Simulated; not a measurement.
# The hydrogen interstitial H_i (bond centre, by P) in GaP (F-43m) at charge 0, part 2 of 2

Wanted: the geometry of H_i (bond centre, by P) at charge 0 in GaP (F-43m), and the states that it brings. We take a cell of 54 host atoms with 1 H put in.

Plane-wave PAW DFT, r2SCAN and HSE06; relaxation and single points of a defect supercell.

So far. Step 3 (Single point on the relaxed structure): Under r2SCAN at the first k-point of a 2×2×2 shifted mesh, the highest filled state is spin up, spread over 9 of 55 atoms, and the lowest empty one, 0.58 eV above it, is spin down, spread over 23 of 55 atoms.

## (4) Single point on the relaxed structure, HSE06

Level of this step: plane-wave PAW DFT, HSE06; single point of a supercell; PAW set soft_1.

Exact exchange opens the gap and lessens the self-interaction that spreads bound carriers; this run is a single point, since a relaxation would cost many times more. This run also reports how far each state near the gap is spread, and the spin density at the nuclei.

q0_M1.hybm/input.yaml reads:

```yaml
crystal:
  checkpoint: "../q0_M1.relax.run"
  host: checkpoint
basis:
  ecutwfc: 420
  xc_grid: 2
hamiltonian:
  xc: hse06
  pseudopotentials: { kind: paw, paw: { folder: soft_1 } }
kpoints:
  mp_grid: { grid: [2, 2, 2], shift: [0.5, 0.5, 0.5] }
magnetization:
  spin_polarized: true
  initial_magnetization: 1
  spin_locking: { lock_magnetization: hard }
scf:
  occupations: { method: fixed }
  max_iter: 60
output:
  forces: true
  charged_corrections:
    epsilon: 10.68
    static_epsilon: 12.72
    defect_position: [0.625, 0.625, 0.291667]
  eigenvalues: true
  eigenstates: { localisation: true }
  efg: {}
checkpoint:
  write: "../q0_M1.hybm.run"
  compress: false
  write_wavefunctions: false
  write_every: 100000
```

On the command line:

```bash
$ dft run input.yaml --threads 32 --pin off --max-ram 84787MiB --backend cuda --events-out ev --progress --plain --runs-dir out --max-vram 78GiB
```

Numbers of over 12 decimals in the logs are rounded to 6 here.

The program printed:

```text
[...]
davidson cushion auto → on  (no smearing: the cushion is to keep the highest requested band from converging to the state above it; pin scf.eigensolver.cushion to override)
[...]
Crystal: 55 atoms, lattice volume = 1093.658 Å³
Basis set: ecut = 420 eV, 21331 PW (Γ), exchange–correlation on 160×160×160 points (8 copies of the dense FFT grid, shifted against one another)
Bands: 299, of which v1, the nominal top of the filled ones, is band 244 counted from 1 (243 counted from 0)
Symmetry: 1 space group operations
[...]
k-points: 4 of 8 (time reversal used)
[...]
Starting moments: Σ|m| = 1 μB on 55 of 55 sites
[...]
SCF iter   2: F=—  HF=-122581.995839 eV  |Δ(HF+E_count)|=    5.29e0  Δρ=1.58e-2 (↑1.50e-2 ↓1.58e-2)  dr2=7.10e0  dr2_m=2.59e-2  M=1.000 μB ∫|m|=1.008 μB  Hψ=5356
[...]
hybrid SCF converged: 2 outer / 16 inner (+13 warm-up), last move |dexx| = 2.83e-5 eV, tail = 6.54e-7 eV
Magnetization: 1.0000 μB (244.0000 up, 243.0000 down)
Absolute magnetization: 1.1142 μB (∫|ρ↑−ρ↓|, with the PAW one-centre terms)
[...]
Per-site moments (μB) at R_I (Å): [(0.000193307, 0.973209), (-0.000546064, 0.973639), (0.000867988, 0.973583), [... 6 left out ...]
Free energy (F): -122610.130666 eV
[...]
Internal energy: -122610.130666 eV  (E = F + TS)
E sigma→0 (E₀):  -122610.130666 eV
Fermi energy:    8.254616 (↑ 8.254616, ↓ 6.497012) eV
[...]
--- Forces (eV/Å), atoms counted from 1 ---
  atom   1  Ga     0.00049272     0.00012679     0.00117844
  atom   2  P     -0.00127371    -0.00124431    -0.00205950
  [... 4 atoms left out ...]
  [... 49 more lines of this table ...]
  max |Σ_I F_I| component: 9.74e-5 eV/Å
[...]
--- Band table (eV; the first three rows and the last of 8) ---
[...]
```

Run time: 50 s. Hardware: 1 × NVIDIA GB200 with 32 threads of Arm Neoverse V2, shared host; peak memory 5.2 GiB.

In the SCF lines HF is the Harris–Foulkes energy and dr2 the Hartree energy of the density residual, in eV; the loop may stop once dr2 is under the threshold and the program's other checks hold. Hψ counts applications of the Hamiltonian.

Under HSE06 at a 2×2×2 shifted mesh the largest force component on this structure is 0.03 eV/Å.

Under HSE06 at the first k-point of a 2×2×2 shifted mesh, the highest filled state is spin up, spread over 8 of 55 atoms, and the lowest empty one, 0.89 eV above it, is spin down, spread over 25 of 55 atoms.

The largest moments in the atoms' spheres: P26 0.07, H55 0.03, Ga51 0.02, P28 0.01, P32 0.01, P44 0.01 μB.

Isotropic hyperfine couplings from the contact spin densities (Fermi contact term with core polarisation, no dipolar part), the largest:

```
atom  isotope  distance from the centre (Å)  contact spin density (e/Å³)  A (MHz)
Ga51     69Ga                          1.52                         6.09    970.6
 P26      31P                          1.72                        0.934    250.7
Ga53     69Ga                          4.89                        0.664    105.9
Ga39     69Ga                          4.88                        0.661    105.4
Ga15     69Ga                          4.88                        0.659    105.0
```

From the caveats of place-levels on the HSE06 run of this state at a 2×2×2 shifted mesh, each cut to its opening words:

- charge 0 (1 μB): flagged: stability check not made

## (5) Outcome

```
charge                                                                 : 0
total moment                                                           : 1.00 μB, locked in the input
energy gained in the first finished relaxation of this state as set up : 5.73 eV, from the start as set up
largest displacement from the places given at the start (r2SCAN)       : 0.54 Å
neighbours of H55 (r2SCAN)                                             : P 1.56, Ga 1.68, Ga 2.96, Ga 2.96, Ga 2.96, P 3.13, P 3.13, P 3.13 Å
highest filled state at the first k-point (r2SCAN, 2×2×2 shifted mesh) : spin up, spread over 9 of 55 atoms
lowest empty state at the first k-point (r2SCAN, 2×2×2 shifted mesh)   : 0.58 eV above it, spin down, spread over 23 of 55 atoms
largest moment in an atom's sphere (r2SCAN, 2×2×2 shifted mesh)        : 0.06 μB on P26, 1.7 Å from the centre
largest contact hyperfine coupling (r2SCAN, 2×2×2 shifted mesh)        : 951 MHz (69Ga, Ga51)
highest filled state at the first k-point (HSE06, 2×2×2 shifted mesh)  : spin up, spread over 8 of 55 atoms
lowest empty state at the first k-point (HSE06, 2×2×2 shifted mesh)    : 0.89 eV above it, spin down, spread over 25 of 55 atoms
largest moment in an atom's sphere (HSE06, 2×2×2 shifted mesh)         : 0.07 μB on P26, 1.7 Å from the centre
largest contact hyperfine coupling (HSE06, 2×2×2 shifted mesh)         : 971 MHz (69Ga, Ga51)
```

What this shows: At charge 0 the cell relaxes by 5.73 eV from its start (a figure that depends in part on that start) in its first finished relaxation; after the last one (r2SCAN) atoms stand up to 0.54 Å from the places given at the start; at the first k-point (r2SCAN, 2×2×2 shifted mesh) the highest filled state is spread over 9 of 55 atoms and the lowest empty one lies 0.58 eV above it. place-levels (HSE06) holds charge 0 at 1 μB, and puts (+1/0) at 1.86 eV and (0/−1) at 2.09 eV above the valence top, with a gap of 2.29 eV. The energy fell by 5.727 eV from the randomly displaced start; against the sites as typed, P26 ends farthest off, by 0.54 Å, once the mean shift is taken out. Keep in mind (r2SCAN results): r2SCAN makes the gap too small and tends to spread out bound carriers.

[Logs are printed without paths, hosts, clocks, repeated set-up lines and the standing remarks that a program may print on its own settings, such as how far it seeks lower states.]

[Hosts, paths, dates, database ids (printed as entryN), source tags and the programs' standing remarks are cut or masked in the printed files.]

[A defect's name tells the site on which it was built; relaxed atoms can leave that site.]

[For some hosts the program warned that the k-mesh of the response run may be too coarse for force constants and the static dielectric constant; such warnings are not shown here.]
